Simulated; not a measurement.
# TiSi2 (Zhiqinite, Fddd): energy less the reference against strain, fitted and tested on a withheld row

The database entry behind the starting cell is an old determination (1939), so it need not match the best structure at ambient conditions.

System: TiSi2 (Zhiqinite, Fddd), 4 Si and 2 Ti in the cell. From the study “TiSi2 (Zhiqinite, Fddd): modes against uniaxial strain along c”.

Method: DFT PBEsol, scalar-relativistic, plane waves, PAW; PAW set soft_1. Settings shared by all rows: cutoff 420 eV. The PAW files were made for PBE; the program adapts parts of them to the functional of the run, but their partial waves stay those of PBE, an approximation that was not tested in this session. Only the zone centre was solved, so an instability at another wavevector cannot show here.

Stress is positive in compression; energies are extrapolated to zero smearing, and E0 is that at rest; the edges not held and the atoms are relaxed in each cell; all runs use 12×12×12 k points and Methfessel-Paxton smearing of 0.2 eV.

The table, with one value held back:

| strain (%) | energy less the reference (meV/atom) |
| --- | --- |
| -4 | 30.94 |
| -3 | ? |
| -2 | 7.45 |
| -1 | 1.84 |
| 0 | 0.00 |
| 1 | 1.73 |
| 2 | 6.80 |
| 3 | 14.87 |
| 4 | 25.54 |

Q: Fit the rows given and predict the energy less the reference at strain = -3 %.

**Law.** Counted from rest, the energy starts with the square of the strain, and a cubic term holds the first anharmonic part. In symbols, E = c2 x² + c3 x³, x in %, with energy less the reference in meV/atom.

**Fit.** Least squares on 7 rows gives c2 = 1.7675 and c3 = -0.041867.

| strain (%) | computed | fit | computed − fit |
| --- | --- | --- | --- |
| -4 | 30.94 | 30.959 | -0.019 |
| -2 | 7.45 | 7.405 | 0.045 |
| -1 | 1.84 | 1.809 | 0.031 |
| 1 | 1.73 | 1.726 | 0.004 |
| 2 | 6.80 | 6.735 | 0.065 |
| 3 | 14.87 | 14.777 | 0.093 |
| 4 | 25.54 | 25.601 | -0.061 |

The cubic term is negative, so stretching costs less than compression of the same size.

**Prediction.** At strain = -3 % the law predicts 17.038 meV/atom. The computed value is 17.07 meV/atom, 0.032 above the prediction. The row lies between fitted rows, so this is an interpolation. The miss is smaller than the rms residual of the fit, 0.053.

Measured cost of this study's runs, whether or not they are used above (PBEsol, TiSi2, 6 atoms, cutoff 420 eV), all on 4 threads of Arm Neoverse V1, shared host:

| run | k-mesh | runs | wall time |
| --- | --- | --- | --- |
| cell relaxation | 10×10×10 | 1 | 43 s |
| cell relaxation | 12×12×12 | 9 | 48 to 60 s each |
| DFPT phonons | 12×12×12 | 9 | 3.1 to 3.6 min each |

[Hosts, paths, dates, database ids (printed as entryN), source tags and the programs' standing remarks are cut or masked in the printed files.]
